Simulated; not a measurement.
# What SF6 (Im-3m) distorts into

Wanted: the energy along a soft mode of SF6 (Im-3m) and the structure at the end.

Calculated with an electronic-structure code; DFT PBEsol, scalar-relativistic, plane waves, PAW.

## (1) Set-up

Symmetry: Im-3m, No. 229, cubic system. Conventional cell: a = 6.321 Å, b = 6.321 Å, c = 6.321 Å, α = 90.00°, β = 90.00°, γ = 90.00°. Nearest to S lie 6 F at 1.58 Å. F has 1 S at 1.58 Å nearest. Farther neighbours and most contacts between anions are not listed.

## (2) Linear response at the zone centre

The cell comes from relaxations at this level that are not shown. The zone centre is the only wavevector solved here; it holds the modes that light can see, as far as symmetry allows. The response to a homogeneous field gives the Born charges and the dielectric tensor, and its change with displacement the Raman tensors.

input.yaml

```yaml
crystal:
  lattice:
    - [-3.1604623201, 3.1604623201, 3.1604623201]
    - [3.1604623201, -3.1604623201, 3.1604623201]
    - [3.1604623201, 3.1604623201, -3.1604623201]
  atoms:
    - { symbol: S, position: [0.0, 0.0, 0.0] }
    - { symbol: F, position: [0.7497239877, 0.7497239877, 0.0] }
    - { symbol: F, position: [0.2502760123, 0.2502760123, 0.0] }
    - { symbol: F, position: [0.0, 0.2502760123, 0.2502760123] }
    - { symbol: F, position: [0.0, 0.7497239877, 0.7497239877] }
    - { symbol: F, position: [0.7497239877, 0.0, 0.7497239877] }
    - { symbol: F, position: [0.2502760123, 0.0, 0.2502760123] }
kpoints:
  mp_grid: { grid: [4, 4, 4] }
hamiltonian:
  xc: pbesol
scf:
  occupations: { method: fixed }
output:
  eigenvalues: true
phonons:
  method: dfpt
  dielectric: true
  rigid_motions: translations
  raman: true
```

Launch:

```bash
$ dft run input.yaml --threads 4 --pin off --max-ram 7168MiB --backend cpu --events-out ev --progress --plain --runs-dir out
```

Numbers of over 12 decimals in the logs are rounded to 6 here.

Output:

```text
Engine: dft, x86_64-unknown-linux-gnu
Pseudopotentials: kind: paw
Pseudopotential: S, paw, valence charge 6, recommended cutoff 420 eV (normal), S.paw
Pseudopotential: F, paw, valence charge 7, recommended cutoff 420 eV (normal), F.paw
Functional definition: PBEsol
  exchange = pbesol_x
  correlation = pbesol_c
Crystal: 7 atoms, lattice volume = 126.273 Å³
Basis set: ecut = 420 eV, 2491 PW (Γ), exchange–correlation on 80×80×80 points (8 copies of the dense FFT grid, shifted against one another)
Bands: 31, of which v1, the nominal top of the filled ones, is band 24 counted from 1 (23 counted from 0)
Symmetry: 48 space group operations
k-points: 24 of 64 (irreducible under 2 space group operations, time reversal used)
Non-local potential: S, projectors of the file, l = 0: 2, l = 1: 2, l = 2: 2
Non-local potential: F, projectors of the file, l = 0: 2, l = 1: 2, l = 2: 1
PAW form: soft (Blöchl's): semilocal exchange-correlation on the pseudo side does not see the compensation charge
PAW frozen core: S, regenerated for the run's functional, and the local potential with it (the file was generated under x = pbe(κ = 0.804, μ = 0.219515), c = pbe(β = 0.066725))
PAW frozen core: F, regenerated for the run's functional, and the local potential with it (the file was generated under x = pbe(κ = 0.804, μ = 0.219515), c = pbe(β = 0.066725))
PAW one-centre angular grid: S, 110 points (default); XC on 64 Gauss nodes
PAW one-centre angular grid: F, 110 points (default); XC on 64 Gauss nodes
Initial density: superposition of atomic densities (neutral atoms: chi_scale 0, normalization atom), corrected by the library's trained network
Initial wavefunctions: pseudopotential atomic-orbital guess
Functional: x = pbesol(κ = 0.804, μ = 0.123457), c = pbesol(β = 0.046)
SCF iter   1: F=—  HF=-5683.877121 eV  |F-HF|=—  |Δ(HF+E_count)|=         —  Δρ=1.10e-2  dr2=6.56e-2  ethr=1.77e-3  ⟨swp⟩=4.3  Hψ=3308  notcnv=0  defer=117
preconditioner: auto → Resta (q_TF=auto, 2.322 Å⁻¹)  ε∞=2.4  [insulator: Δε(μ)=6.423 eV  Ē_g=19.019 eV  n_scr=18 (ndim 8)  ℏωp=22.9 eV  f_vac=0.460  ε∞_Penn≈2.4]
SCF iter   2: F=—  HF=-5683.863133 eV  |F-HF|=—  |Δ(HF+E_count)|=   1.40e-2  Δρ=2.88e-3  dr2=4.61e-3  ethr=1.37e-4  ⟨swp⟩=2.2  Hψ=1369  notcnv=0  defer=116
SCF iter   3: F=—  HF=-5683.864574 eV  |F-HF|=—  |Δ(HF+E_count)|=   1.44e-3  Δρ=1.44e-3  dr2=8.23e-4  ethr=9.60e-6  ⟨swp⟩=2.2  Hψ=1115  notcnv=0  defer=118
SCF iter   4: F=—  HF=-5683.864900 eV  |F-HF|=—  |Δ(HF+E_count)|=   3.27e-4  Δρ=1.87e-4  dr2=2.89e-5  ethr=1.71e-6  ⟨swp⟩=2.8  Hψ=1309  notcnv=0  defer=116
SCF iter   5: F=—  HF=-5683.864916 eV  |F-HF|=—  |Δ(HF+E_count)|=   1.58e-5  Δρ=3.91e-5  dr2=1.81e-6  ethr=6.03e-8  ⟨swp⟩=2.2  Hψ=1179  notcnv=0  defer=108
SCF iter   6: F=—  HF=-5683.864916 eV  |F-HF|=—  |Δ(HF+E_count)|=   6.76e-8  Δρ=4.57e-6  dr2=2.05e-8  ethr=3.76e-9  ⟨swp⟩=2.8  Hψ=1356  notcnv=0  defer=90
SCF iter   7: F=—  HF=-5683.864916 eV  |F-HF|=—  |Δ(HF+E_count)|=   3.42e-8  Δρ=9.68e-7  dr2=8.78e-10  ethr=4.27e-11  ⟨swp⟩=2.2  Hψ=1158  notcnv=0  defer=90
SCF iter   8: F=-5683.864916 eV  HF=-5683.864916 eV  |F-HF|=4.73e-11  |Δ(HF+E_count)|=   1.64e-9  Δρ=9.35e-8  dr2=1.14e-11  ethr=1.00e-12  ⟨swp⟩=12.5  Hψ=4990  notcnv=0
SCF 1 converged in 8 iterations: F = -5683.864916 eV  dr2 = 1.14e-11
  greatest PAW one-centre occupation: 0.936 electrons in one spin orbital (limit 2), on the F atom at site 2 (counted from 0), in its partial waves of l = 0
DFPT response loops at Γ: preconditioner auto → none (the input reference at scf.mixing.eps_inf says where Resta's filter doesn't serve); β = 0.50; Broyden in place of MSR1
── the response to a field inside a basis, on 4×4×4 k-points: an SCF that follows is theirs, and a resumed run solves both again ──
Bands: 25, of which v1, the nominal top of the filled ones, is band 24 counted from 1 (23 counted from 0)
k-points: 6 of 64
Initial density: handed on by an earlier stage of this run
Initial wavefunctions: pseudopotential atomic-orbital guess (no wavefunctions were taken with the density)
Eigensolver: Dense (6 Hₖ)
SCF iter   1: F=—  HF=-5683.838061 eV  |F-HF|=—  |Δ(HF+E_count)|=         —  Δρ=4.61e-4  dr2=5.77e-5  ethr=1.00e-1
preconditioner: auto → Resta (q_TF=auto, 2.322 Å⁻¹)  ε∞=3.4  [insulator: Δε(μ)=6.606 eV  Ē_g=14.738 eV  n_scr=18 (ndim 8)  ℏωp=22.9 eV  f_vac=0.460  ε∞_Penn≈3.4]
SCF iter   2: F=—  HF=-5683.838044 eV  |F-HF|=—  |Δ(HF+E_count)|=   1.67e-5  Δρ=1.60e-4  dr2=1.11e-5  ethr=1.20e-7
SCF iter   3: F=—  HF=-5683.838044 eV  |F-HF|=—  |Δ(HF+E_count)|=   1.73e-7  Δρ=6.32e-5  dr2=1.51e-6  ethr=2.32e-8
SCF iter   4: F=—  HF=-5683.838044 eV  |F-HF|=—  |Δ(HF+E_count)|=   1.85e-8  Δρ=8.38e-6  dr2=1.28e-7  ethr=3.15e-9
SCF iter   5: F=—  HF=-5683.838044 eV  |F-HF|=—  |Δ(HF+E_count)|=   2.58e-8  Δρ=2.26e-6  dr2=7.06e-9  ethr=2.66e-10
SCF iter   6: F=-5683.838044 eV  HF=-5683.838044 eV  |F-HF|=2.33e-10  |Δ(HF+E_count)|=   1.69e-9  Δρ=3.03e-7  dr2=9.10e-11  ethr=1.47e-11
SCF 1 converged in 6 iterations: F = -5683.838044 eV  dr2 = 9.10e-11
  greatest PAW one-centre occupation: 0.936 electrons in one spin orbital (limit 2), on the F atom at site 5 (counted from 0), in its partial waves of l = 0
DFPT response loops at Γ: mixed as the last ones told, above
DFPT response loops at Γ: mixed as the last ones told, above
DFPT response loops at Γ: mixed as the last ones told, above
SCF converged after 8 iterations
Free energy (F): -5683.864916 eV
Harris-Foulkes:  -5683.864916 eV  (|F-HF|=4.73e-11)
Internal energy: -5683.864916 eV  (E = F + TS)
E sigma→0 (E₀):  -5683.864916 eV
Fermi energy:    -3.906925 eV
--- Per-component energies (eV) ---
  E_band       = -560.582289
  E_kinetic    = 1354.377981
  E_local      = -5821.156244  (includes V_loc(G=0)·N_el)
  E_nonlocal   = 466.997691
  E_hartree    = 2266.551673
  E_xc         = -565.898721
  E_vxc        = -693.542274  (∫ρ·V_xc dr)
  E_paw        = -1746.123095  (= ΣΔE_a)
  E_vpaw       = -400.375215  (= ΣTr[D̂ρ^β])
  E_aug_tail   = 0.012359  (compensation charges beyond the density's cutoff)
  E_ewald      = -1638.943165
  E_core_change = 0.316605  (= ΣΔE_core)
  E_smearing   = -0.000000  (= −TS)
  E_closure    = -0.000000  (closes the sum)
  Σ components = -5683.864916   (vs F -5683.864916, Δ=0.00e0)
--- Band table (eV; the first three rows and the last of 24) ---
  k-point 0: bands = [... 20 lower, -5.0924, -3.9069, -3.9069, -3.9069, 2.5328, 6.1452, 8.0403, 8.0403, ... 3 higher]
  k-point 1: bands = [... 20 lower, -5.0470, -3.9342, -3.9238, -3.9231, 2.8380, 6.3828, 7.7392, 7.9006, ... 3 higher]
  k-point 2: bands = [... 20 lower, -4.9843, -3.9638, -3.9428, -3.9393, 3.1631, 6.7774, 7.4514, 7.7072, ... 3 higher]
  k-point 23: bands = [... 20 lower, -4.9665, -3.9305, -3.9305, -3.9305, 3.0094, 7.9911, 7.9911, 7.9911, ... 3 higher]
--- Phonons (Γ-DFPT): 3 representative perturbations + reference, on 24 of 64 k-points (Σ response iterations 12) ---
  k mesh reduced under 2 symmetry operations, with k and −k counted as one. Each operation leaves every solved perturbation unchanged. A smaller set is not considered because the run solves the response to a homogeneous field
  ASR residual: 7.807e-5 → 0.000e0 eV/Å²; symmetrization residual: 6.615e-6 eV/Å²
  ASR residual per site (eV/Å²): 1.55e-5 7.81e-5 7.81e-5 7.81e-5 7.81e-5 7.81e-5 7.81e-5
  Γ frequencies (cm⁻¹): -11.30 -11.30 -11.30 0.00 0.00 0.00 322.09 322.09 322.09 488.74 488.74 488.74 570.75 570.75 570.75 600.08 600.08 725.87 863.36 863.36 863.36
  ε∞ (high-frequency dielectric tensor):
        1.577929     0.000000     0.000000
       -0.000000     1.577929    -0.000000
       -0.000000    -0.000000     1.577929
  softest optical mode at Γ: -11.30 cm⁻¹; the repairs (sum rule, projections) moved no ω² at Γ by more than (1.76 cm⁻¹)²
  Born effective charges Z* (e; rows j = field, columns β = displacement):
    site 0:
         3.73797   -0.00000   -0.00000
         0.00000    3.73797   -0.00000
         0.00000   -0.00000    3.73797
    site 1:
        -0.41679    0.00000    0.00000
         0.00000   -0.41679   -0.00000
        -0.00000    0.00000   -1.03541
    site 2:
        -0.41679    0.00000    0.00000
         0.00000   -0.41679    0.00000
         0.00000   -0.00000   -1.03541
    site 3:
        -1.03541    0.00000   -0.00000
        -0.00000   -0.41679    0.00000
        -0.00000    0.00000   -0.41679
    site 4:
        -1.03541    0.00000    0.00000
        -0.00000   -0.41679    0.00000
         0.00000    0.00000   -0.41679
    site 5:
        -0.41679   -0.00000   -0.00000
        -0.00000   -1.03541   -0.00000
        -0.00000   -0.00000   -0.41679
    site 6:
        -0.41679    0.00000   -0.00000
         0.00000   -1.03541   -0.00000
         0.00000   -0.00000   -0.41679
  Z* charge neutrality: 2.387e-5 e pre-enforcement
  k-mesh period / interband length: 21.9 Å / 0.76 Å = 29.00 at k = (0.0000, 0.0000, 0.0000), direct gap 6.440 eV — 14 or more, which is no proof of convergence
  Raman tensors (in the event stream and the table raman_tensors.tsv): an entry may err by 6.8e-3 Å², one of the second-order susceptibility by 9.6e-21 pm/V (basis, points and sum rule); their sum over the sites missed zero by 1.333e-15 Å² ahead of its enforcement
  optical modes at Γ without the LO–TO term, one row a degenerate level:
      ω (cm⁻¹)  modes    IR ((D/Å)²/amu)  static Raman (Å⁴/amu)  depolarisation
        -11.30      3             0.0000                 0.0000               —
        322.09      3             0.0000                 0.0000               —
        488.74      3             0.0000                 6.4893           0.750
        570.75      3             2.4884                 0.0000               —
        600.08      2             0.0000                11.4382           0.750
        725.87      1             0.0000                46.2103           0.000
        863.36      3            38.0185                 0.0000               —
  optical modes at Γ + LO–TO along q̂ = [1.0000, 0.0000, 0.0000]:
      ω (cm⁻¹)  modes    IR ((D/Å)²/amu)  static Raman (Å⁴/amu)  depolarisation
        -11.30      3             0.0000                 0.0000               —
        322.09      3             0.0000                 0.0000               —
        488.74      3             0.0000                 6.4893           0.750
        570.75      2             1.6590                 0.0000               —
        576.58      1             0.4681                 0.0000               —
        600.08      2             0.0000                11.4382           0.750
        725.87      1             0.0000                46.2103           0.000
        863.36      2            25.3457                 0.0000               —
        939.81      1            13.0342                 0.0000               —
  optical modes at Γ + LO–TO along q̂ = [0.0000, 1.0000, 0.0000]:
      ω (cm⁻¹)  modes    IR ((D/Å)²/amu)  static Raman (Å⁴/amu)  depolarisation
        -11.30      3             0.0000                 0.0000               —
        322.09      3             0.0000                 0.0000               —
        488.74      3             0.0000                 6.4893           0.750
        570.75      2             1.6590                 0.0000               —
        576.58      1             0.4681                 0.0000               —
        600.08      2             0.0000                11.4382           0.750
        725.87      1             0.0000                46.2103           0.000
        863.36      2            25.3457                 0.0000               —
        939.81      1            13.0342                 0.0000               —
  optical modes at Γ + LO–TO along q̂ = [0.0000, 0.0000, 1.0000]:
      ω (cm⁻¹)  modes    IR ((D/Å)²/amu)  static Raman (Å⁴/amu)  depolarisation
        -11.30      3             0.0000                 0.0000               —
        322.09      3             0.0000                 0.0000               —
        488.74      3             0.0000                 6.4893           0.750
        570.75      2             1.6590                 0.0000               —
        576.58      1             0.4681                 0.0000               —
        600.08      2             0.0000                11.4382           0.750
        725.87      1             0.0000                46.2103           0.000
        863.36      2            25.3457                 0.0000               —
        939.81      1            13.0342                 0.0000               —
```

Elapsed: 57 s, on 4 threads of Intel Xeon Platinum 8488C (Sapphire Rapids), shared host; peak memory 1.5 GiB; 3.2 min of CPU time.

Reading the cycles: dr2 is the Hartree energy of the density residual (eV), the measure of convergence; HF is the Harris–Foulkes estimate of the energy, which meets the free energy F at convergence.

A gap read on the k-mesh alone can miss the band edges.

This step gave:

```yaml
gap_on_the_k_mesh: 6.440 eV
volume_per_atom: 18.04 Å³
sum_rule_residual_before_enforcement: 7.81e-5 eV/Å²
miss_of_the_charge_sum_rule: 2.39e-5 e
point_group: m-3m
highest_optical_mode_at_the_zone_centre_no_lo_to_term: 863.4 cm⁻¹
lowest_optical_zone_centre_mode: -11.3 cm⁻¹
mean_high_frequency_dielectric_constant: 1.578
largest_born_charge_third_of_the_trace: 3.738 e
top_of_the_zone_centre_spectrum_with_the_field: 939.8 cm⁻¹
```

Without the LO-TO term. Patterns of degenerate modes are one choice out of their space. The modes at Γ (shares of kinetic energy by element, %) (negative means imaginary):

| mode | frequency (cm⁻¹) | symmetry | S % | F % |
| --- | --- | --- | --- | --- |
| 1 | -11.3 | T1g | 0 | 100 |
| 2 | -11.3 | T1g | 0 | 100 |
| 3 | -11.3 | T1g | 0 | 100 |
| 4 | 0.0 | acoustic | 22 | 78 |
| 5 | 0.0 | acoustic | 22 | 78 |
| 6 | 0.0 | acoustic | 22 | 78 |
| 7 | 322.1 | T2u | 0 | 100 |
| 8 | 322.1 | T2u | 0 | 100 |
| 9 | 322.1 | T2u | 0 | 100 |
| 10 | 488.7 | T2g | 0 | 100 |
| 11 | 488.7 | T2g | 0 | 100 |
| 12 | 488.7 | T2g | 0 | 100 |
| 13 | 570.8 | T1u | 16 | 84 |
| 14 | 570.8 | T1u | 16 | 84 |
| 15 | 570.8 | T1u | 16 | 84 |
| 16 | 600.1 | Eg | 0 | 100 |
| 17 | 600.1 | Eg | 0 | 100 |
| 18 | 725.9 | A1g | 0 | 100 |
| 19 | 863.4 | T1u | 62 | 38 |
| 20 | 863.4 | T1u | 62 | 38 |
| 21 | 863.4 | T1u | 62 | 38 |

Displacements in mode 8 (322.1 cm⁻¹), the largest set to 1:
```
S1   0.00  0.00  0.00
F2  -0.36 -1.00  0.00
F3  -0.36 -1.00  0.00
F4   0.00  1.00  0.63
F5   0.00  1.00  0.63
F6   0.36  0.00 -0.63
F7   0.36  0.00 -0.63
```

Displacements in mode 10 (488.7 cm⁻¹), the largest set to 1:
```
S1   0.00  0.00  0.00
F2  -1.00  0.34  0.00
F3   1.00 -0.34  0.00
F4   0.00  0.81  1.00
F5   0.00 -0.81 -1.00
F6  -0.81  0.00  0.34
F7   0.81  0.00 -0.34
```

Before it was imposed, the acoustic sum rule was missed by 7.8e-5 eV/Å² and the charge sum rule by 2.4e-5 e. Small misses are needed for a sound result but don't prove that mesh and cutoff are converged. The lowest optical mode is imaginary, 11.3i cm⁻¹, so the energy falls along it.

[end of part 1 of 2]

[Logs are printed without paths, hosts, clocks, repeated set-up lines and the standing remarks that a program may print on its own settings, such as how far it seeks lower states.]

[Hosts, paths, dates, database ids (printed as entryN), source tags and the programs' standing remarks are cut or masked in the printed files.]
